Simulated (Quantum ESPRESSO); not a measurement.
# TmPd: energy against a fixed spin moment

How stiff is the total moment of TmPd, and does E(M) have further minima?

Program: Quantum ESPRESSO 7.5. Level of theory: PBE; plane waves with SSSP 1.3 efficiency PBE potentials, no spin-orbit coupling. Results are calculated unless marked as measured.

## 1. The structure

The structure is cubic, space group Pm-3m (No. 221). Conventional cell: a = 3.437 Å, b = 3.437 Å, c = 3.437 Å, α = 90.00°, β = 90.00°, γ = 90.00°. Nearest to Tm lie 8 Pd at 2.98 Å. Nearest to Pd lie 8 Tm at 2.98 Å. Farther neighbours are not listed.

The cell comes from the Crystallography Open Database.

## 2. The free run

File pw.in:

```
&CONTROL
  calculation = 'scf'
  prefix = 'pwscf'
  outdir = './tmp'
  pseudo_dir = './pseudo'
  disk_io = 'nowf'
/
&SYSTEM
  ibrav = 0
  celldm(1) = 8
  nat = 2
  ntyp = 2
  ecutwfc = 60
  ecutrho = 400
  nbnd = 29
  occupations = 'smearing'
  smearing = 'fd'
  degauss = 0.00999582
  nspin = 2
  starting_magnetization(1) = 0.087
  starting_magnetization(2) = 0
/
&ELECTRONS
  conv_thr = 4d-09
  electron_maxstep = 150
  mixing_beta = 0.3
/
ATOMIC_SPECIES
Tm    168.9342 Tm.paw.z_23.atompaw.wentzcovitch.v1.2.upf
Pd    106.4200 Pd_ONCV_PBE-1.0.oncvpsp.upf
CELL_PARAMETERS alat
   0.8118735862923    0.0000000000000    0.0000000000000
   0.0000000000000    0.8118735862923    0.0000000000000
   0.0000000000000    0.0000000000000    0.8118735862923
ATOMIC_POSITIONS crystal
Tm      0.5000000000    0.5000000000    0.5000000000
Pd      0.0000000000    0.0000000000    0.0000000000
K_POINTS automatic
8 8 8 0 0 0
```

Command:

```sh
OMP_NUM_THREADS=1 mpirun -n 2 pw.x -nk 2 -in pw.in > pw.out
```

The program printed:

```text
Program PWSCF v.7.5 starts

     file Tm.paw.z_23.atompaw.wentzcovitch.v1.2.upf: wavefunction(s)  6S 0P 5D 0D 4F 0F renormalized
     Message from routine setup:
     using ibrav=0 with symmetry is DISCOURAGED, use correct ibrav instead

     K-points division:     npool     =       2
     Subspace diagonalization in iterative solution of the eigenvalue problem:

     G-vector sticks info
     --------------------
     sticks:   dense  smooth     PW     G-vecs:    dense   smooth      PW
     Sum        1353     797    241                37121    17077    2945

     Using Slab Decomposition

     bravais-lattice index     =            0
     lattice parameter (alat)  =       8.0000  a.u.
     unit-cell volume          =     273.9903 (a.u.)^3
     number of atoms/cell      =            2
     number of atomic types    =            2
     number of electrons       =        41.00
     number of Kohn-Sham states=           29
     kinetic-energy cutoff     =      60.0000  Ry
     charge density cutoff     =     400.0000  Ry
     scf convergence threshold =      4.0E-09
     mixing beta               =       0.3000
     number of iterations used =            8  plain     mixing
     Exchange-correlation= PBE
                           (   1   4   3   4   0   0   0)

     celldm(1)=   8.000000  celldm(2)=   0.000000  celldm(3)=   0.000000
     celldm(4)=   0.000000  celldm(5)=   0.000000  celldm(6)=   0.000000

     crystal axes: (cart. coord. in units of alat)
               a(1) = (   0.811874   0.000000   0.000000 )
               a(2) = (   0.000000   0.811874   0.000000 )
               a(3) = (   0.000000   0.000000   0.811874 )

     reciprocal axes: (cart. coord. in units 2 pi/alat)
               b(1) = (  1.231719  0.000000  0.000000 )
               b(2) = (  0.000000  1.231719  0.000000 )
               b(3) = (  0.000000  0.000000  1.231719 )

     PseudoPot. # 1 for Tm read from file:
     Tm.paw.z_23.atompaw.wentzcovitch.v1.2.upf
     Pseudo is Projector augmented-wave + core cor, Zval = 23.0
     Generated using ATOMPAW code
     Shape of augmentation charge: BESSEL
     Using radial grid of 1116 points,  8 beta functions with:
                l(1) =   0
                l(2) =   0
                l(3) =   1
                l(4) =   1
                l(5) =   2
                l(6) =   2
                l(7) =   3
                l(8) =   3
     Q(r) pseudized with 0 coefficients

     PseudoPot. # 2 for Pd read from file:
     Pd_ONCV_PBE-1.0.oncvpsp.upf
     Pseudo is Norm-conserving, Zval = 18.0
     Generated using ONCVPSP code by D. R. Hamann
     Using radial grid of 1410 points,  6 beta functions with:
                l(1) =   0
                l(2) =   0
                l(3) =   1
                l(4) =   1
                l(5) =   2
                l(6) =   2

     atomic species   valence    mass     pseudopotential
     Tm               23.00   168.93420     Tm( 1.00)
     Pd               18.00   106.42000     Pd( 1.00)

     Starting magnetic structure
     atomic species   magnetization
     Tm              0.087
     Pd              0.000

     48 Sym. Ops., with inversion, found

   Cartesian axes

     site n.     atom                  positions (alat units)
         1        Tm     tau(   1) = (   0.4059368   0.4059368   0.4059368  )
         2        Pd     tau(   2) = (   0.0000000   0.0000000   0.0000000  )

     number of k points=    35  Fermi-Dirac smearing, width (Ry)=  0.0100
                       cart. coord. in units 2pi/alat
        k(    1) = (   0.0000000   0.0000000   0.0000000), wk =   0.0019531
        k(    2) = (   0.0000000   0.0000000   0.1539649), wk =   0.0117188
        k(    3) = (   0.0000000   0.0000000   0.3079297), wk =   0.0117188
        k(    4) = (   0.0000000   0.0000000   0.4618946), wk =   0.0117188
        k(    5) = (   0.0000000   0.0000000  -0.6158594), wk =   0.0058594
        [... 30 further k-points ...]

     Dense  grid:    37121 G-vectors     FFT dimensions: (  45,  45,  45)

     Smooth grid:    17077 G-vectors     FFT dimensions: (  36,  36,  36)

     Generating pointlists ...
     new r_m :   0.2900 (alat units)  2.3202 (a.u.) for type    1
     new r_m :   0.2900 (alat units)  2.3202 (a.u.) for type    2

     Initial potential from superposition of free atoms

     starting charge      40.9953, renormalised to      41.0000
     Starting wfcs are   42 randomized atomic wfcs
     Checking if some PAW data can be deallocated...

     Self-consistent Calculation

     iteration #  1     ecut=    60.00 Ry     beta= 0.30
     Davidson diagonalization with overlap
     ethr =  1.00E-02,  avg # of iterations =  5.7

     total energy              =   -1199.19394418 Ry
     estimated scf accuracy    <       0.74354096 Ry

     total magnetization       =     0.59 Bohr mag/cell
     absolute magnetization    =     0.61 Bohr mag/cell

     iteration #  2     ecut=    60.00 Ry     beta= 0.30
     Davidson diagonalization with overlap
     ethr =  1.81E-03,  avg # of iterations =  3.0

     total energy              =   -1198.24495114 Ry
     estimated scf accuracy    <      20.83689962 Ry

     total magnetization       =     5.07 Bohr mag/cell
     absolute magnetization    =     5.09 Bohr mag/cell

     iteration #  3     ecut=    60.00 Ry     beta= 0.30
     Davidson diagonalization with overlap
     ethr =  1.81E-03,  avg # of iterations =  2.3

     total energy              =   -1199.68185101 Ry
     estimated scf accuracy    <       0.04423538 Ry

     total magnetization       =     1.28 Bohr mag/cell
     absolute magnetization    =     1.29 Bohr mag/cell

     [... further iterations left out ...]

     iteration # 14     ecut=    60.00 Ry     beta= 0.30
     Davidson diagonalization with overlap
     ethr =  1.04E-08,  avg # of iterations =  1.0

     total energy              =   -1199.68470341 Ry
     estimated scf accuracy    <       0.00000017 Ry

     total magnetization       =     1.41 Bohr mag/cell
     absolute magnetization    =     1.45 Bohr mag/cell

     iteration # 15     ecut=    60.00 Ry     beta= 0.30
     Davidson diagonalization with overlap
     ethr =  4.14E-10,  avg # of iterations =  2.1

     total energy              =   -1199.68470347 Ry
     estimated scf accuracy    <       0.00000002 Ry

     total magnetization       =     1.41 Bohr mag/cell
     absolute magnetization    =     1.45 Bohr mag/cell

     iteration # 16     ecut=    60.00 Ry     beta= 0.30
     Davidson diagonalization with overlap
     ethr =  4.02E-11,  avg # of iterations =  2.2

     total energy              =   -1199.68470348 Ry
     estimated scf accuracy    <          4.8E-09 Ry

     total magnetization       =     1.41 Bohr mag/cell
     absolute magnetization    =     1.45 Bohr mag/cell

     iteration # 17     ecut=    60.00 Ry     beta= 0.30
     Davidson diagonalization with overlap
     ethr =  1.17E-11,  avg # of iterations =  1.6

     Magnetic moment per site  (integrated on atomic sphere of radius R)
     atom   1 (R=0.290)  charge= 20.9317  magn=  1.4206
     atom   2 (R=0.290)  charge= 17.0565  magn=  0.0028

     End of self-consistent calculation

     [... lines left out ...]
     the Fermi energy is    17.6491 ev

!    total energy              =   -1199.68470348 Ry
     estimated scf accuracy    <          3.0E-09 Ry
     smearing contrib. (-TS)   =      -0.03536348 Ry
     internal energy E=F+TS    =   -1199.64934000 Ry

     The total energy is F=E-TS. E is the sum of the following terms:
     one-electron contribution =    -360.01165027 Ry
     hartree contribution      =     183.56700797 Ry
     xc contribution           =     -60.53021786 Ry
     ewald contribution        =    -474.86113991 Ry
     one-center paw contrib.   =    -487.81333993 Ry

     total magnetization       =     1.41 Bohr mag/cell
     absolute magnetization    =     1.45 Bohr mag/cell

     convergence has been achieved in  17 iterations

=------------------------------------------------------------------------------=
   JOB DONE.
=------------------------------------------------------------------------------=
```

It took 37 s on 2 MPI ranks of AMD EPYC 9R45, shared host; peak memory 0.55 GiB.

Spin moment in the atom's sphere by atom:

```csv
atom,spin moment in the atom's sphere (μB)
Tm1,1.42
Pd2,0.00
```

This step gave:

```yaml
smearing_term_ts: 0.4811 eV
magnetization: 1.41 μB
absolute_magnetization: 1.446 μB
final_state: ferromagnetic
```

## 3. Moment fixed at 0 μB

The two spin channels are filled to separate Fermi energies, so that the total moment meets the target. Half of the up one less the down one is the slope dE/dM.

pw.in, as its differences from that of step 2:

```diff
@@ -19,4 +19,5 @@
   nspin = 2
-  starting_magnetization(1) = 0.087
+  starting_magnetization(1) = 0.0043
   starting_magnetization(2) = 0
+  tot_magnetization = 0
 /
```

The program printed:

```text
     [... lines left out ...]
Program PWSCF v.7.5 starts
     [... lines left out ...]
     number of atoms/cell      =            2
     [... lines left out ...]
     number of electrons       =        41.00 (up:  20.50, down:  20.50)
     number of Kohn-Sham states=           29
     kinetic-energy cutoff     =      60.0000  Ry
     charge density cutoff     =     400.0000  Ry
     scf convergence threshold =      4.0E-09
     [... lines left out ...]
     48 Sym. Ops., with inversion, found
     [... lines left out ...]
     number of k points=    35  Fermi-Dirac smearing, width (Ry)=  0.0100
     [... lines left out ...]
     iteration # 19     ecut=    60.00 Ry     beta= 0.30
     [... lines left out ...]
     Magnetic moment per site  (integrated on atomic sphere of radius R)
     atom   1 (R=0.290)  charge= 20.9534  magn=  0.0000
     atom   2 (R=0.290)  charge= 17.0544  magn=  0.0000
     [... lines left out ...]
     the spin up/dw Fermi energies are    17.5263   17.5264 ev
!    total energy              =   -1199.66867922 Ry
     estimated scf accuracy    <          2.5E-09 Ry
     smearing contrib. (-TS)   =      -0.04395685 Ry
     [... lines left out ...]
     total magnetization       =     0.00 Bohr mag/cell
     absolute magnetization    =     0.00 Bohr mag/cell
     convergence has been achieved in  19 iterations
```

It took 41 s on 2 MPI ranks; peak memory 0.55 GiB; 82 s of CPU time.

This step gave:

| Quantity | Value |
| --- | --- |
| magnetization | 0 μB |
| absolute magnetization | 0 μB |
| half the difference of the two Fermi energies | 0 meV |
| largest moment | 0 μB |

## 4. Moment fixed at 0.251 μB

pw.in, as its differences from that of step 3:

```diff
@@ -19,5 +19,5 @@
   nspin = 2
-  starting_magnetization(1) = 0.0043
+  starting_magnetization(1) = 0.0109
   starting_magnetization(2) = 0
-  tot_magnetization = 0
+  tot_magnetization = 0.251
 /
```

The program printed:

```text
     [... lines left out ...]
Program PWSCF v.7.5 starts
     [... lines left out ...]
     number of atoms/cell      =            2
     [... lines left out ...]
     number of electrons       =        41.00 (up:  20.63, down:  20.37)
     number of Kohn-Sham states=           29
     kinetic-energy cutoff     =      60.0000  Ry
     charge density cutoff     =     400.0000  Ry
     scf convergence threshold =      4.0E-09
     [... lines left out ...]
     48 Sym. Ops., with inversion, found
     [... lines left out ...]
     number of k points=    35  Fermi-Dirac smearing, width (Ry)=  0.0100
     [... lines left out ...]
     iteration # 19     ecut=    60.00 Ry     beta= 0.30
     [... lines left out ...]
     Magnetic moment per site  (integrated on atomic sphere of radius R)
     atom   1 (R=0.290)  charge= 20.9533  magn=  0.2992
     atom   2 (R=0.290)  charge= 17.0543  magn= -0.0185
     [... lines left out ...]
     the spin up/dw Fermi energies are    17.4483   17.6123 ev
!    total energy              =   -1199.66943836 Ry
     estimated scf accuracy    <          1.3E-09 Ry
     smearing contrib. (-TS)   =      -0.04357572 Ry
     [... lines left out ...]
     total magnetization       =     0.25 Bohr mag/cell
     absolute magnetization    =     0.36 Bohr mag/cell
     convergence has been achieved in  19 iterations
```

The job ended after 41 s (2 MPI ranks; peak memory 0.55 GiB; 82 s of CPU time).

Spin moment in the atom's sphere by atom:

```csv
atom,spin moment in the atom's sphere (μB)
Tm1,0.299
Pd2,-0.018
```

Numbers from this step:

| Item | Value |
| --- | --- |
| magnetization | 0.251 μB |
| absolute magnetization | 0.358 μB |
| half the difference of the two Fermi energies | -82 meV |

## 5. Moment fixed at 0.502 μB

pw.in, as its differences from that of step 4:

```diff
@@ -19,5 +19,5 @@
   nspin = 2
-  starting_magnetization(1) = 0.0109
+  starting_magnetization(1) = 0.0218
   starting_magnetization(2) = 0
-  tot_magnetization = 0.251
+  tot_magnetization = 0.502
 /
```

The program printed:

```text
     [... lines left out ...]
Program PWSCF v.7.5 starts
     [... lines left out ...]
     number of atoms/cell      =            2
     [... lines left out ...]
     number of electrons       =        41.00 (up:  20.75, down:  20.25)
     number of Kohn-Sham states=           29
     kinetic-energy cutoff     =      60.0000  Ry
     charge density cutoff     =     400.0000  Ry
     scf convergence threshold =      4.0E-09
     [... lines left out ...]
     48 Sym. Ops., with inversion, found
     [... lines left out ...]
     number of k points=    35  Fermi-Dirac smearing, width (Ry)=  0.0100
     [... lines left out ...]
     iteration # 20     ecut=    60.00 Ry     beta= 0.30
     [... lines left out ...]
     Magnetic moment per site  (integrated on atomic sphere of radius R)
     atom   1 (R=0.290)  charge= 20.9528  magn=  0.5979
     atom   2 (R=0.290)  charge= 17.0539  magn= -0.0370
     [... lines left out ...]
     the spin up/dw Fermi energies are    17.3811   17.7001 ev
!    total energy              =   -1199.67167688 Ry
     estimated scf accuracy    <          1.4E-09 Ry
     smearing contrib. (-TS)   =      -0.04242426 Ry
     [... lines left out ...]
     total magnetization       =     0.50 Bohr mag/cell
     absolute magnetization    =     0.71 Bohr mag/cell
     convergence has been achieved in  20 iterations
```

It took 43 s on 2 MPI ranks; peak memory 0.55 GiB; 86 s of CPU time.

Numbers from this step:

- magnetization: 0.502 μB
- absolute magnetization: 0.714 μB
- half the difference of the two Fermi energies: -159.5 meV
- largest moment: 0.5979 μB

## 6. E(M)

The runs not shown differ in the target, the start and the number of states alone. The point at 1.41 μB is the free run, entered with slope zero.

Energy over the lowest against total spin moment:

```csv
total spin moment (μB a cell),energy over the lowest (meV a cell)
0.000,218
0.251,208
0.502,177
0.754,129
1.005,68.3
1.256,13.8
1.410,0
1.507,5.94
1.759,62.8
2.010,160
```

Table of dE/dM by total spin moment:

```csv
total spin moment (μB a cell),dE/dM (meV/μB)
0.000,-0.0221
0.251,-82.0
0.502,-159
0.754,-223
1.005,-246
1.256,-161
1.410,0
1.507,117
1.759,316
2.010,452
```

Largest site moment against total spin moment:

```csv
total spin moment (μB a cell),largest site moment (μB)
0.000,1.8e-5
0.251,0.299
0.502,0.598
0.754,0.892
1.005,1.16
1.256,1.35
1.410,1.42
1.507,1.46
1.759,1.55
2.010,1.63
```

## 7. What came out

* moment of the free run: 1.41 μB a cell
* energy at zero total moment: 218 meV a cell over the lowest
* ΔE/ΔM² from the lowest point to 1.76 and to 1.26 μB: 514 and 583 meV/μB²

**Reading.** At zero total moment the site moments vanish, so the 218 meV a cell is the energy of forming them. The points show one minimum alone. The cell holds one seeded atom, so opposed orders, which may lie lower, cannot form in it. Open 4f shells have many stationary orbital fillings, so the state need not be the lowest, and spin-only moments miss the orbital part. Without a U the 4f states are treated as itinerant, which they seldom are. Energies are free energies at an electronic temperature of 1580 K, which lowers moments and differences where the moments are itinerant.

[Logs and program files are shortened in this print: banners, set-up blocks, solver, clock and traceback lines can be left out without a mark of their own.]

[Logs are printed without paths, hosts, clocks, repeated set-up lines and the standing remarks that a program may print on its own settings, such as how far it seeks lower states.]

[Hosts, paths, dates, database ids (printed as entryN), source tags and the programs' standing remarks are cut or masked in the printed files.]

[Where a cell is said to come from a database of computed structures, the database is the Materials Project.]
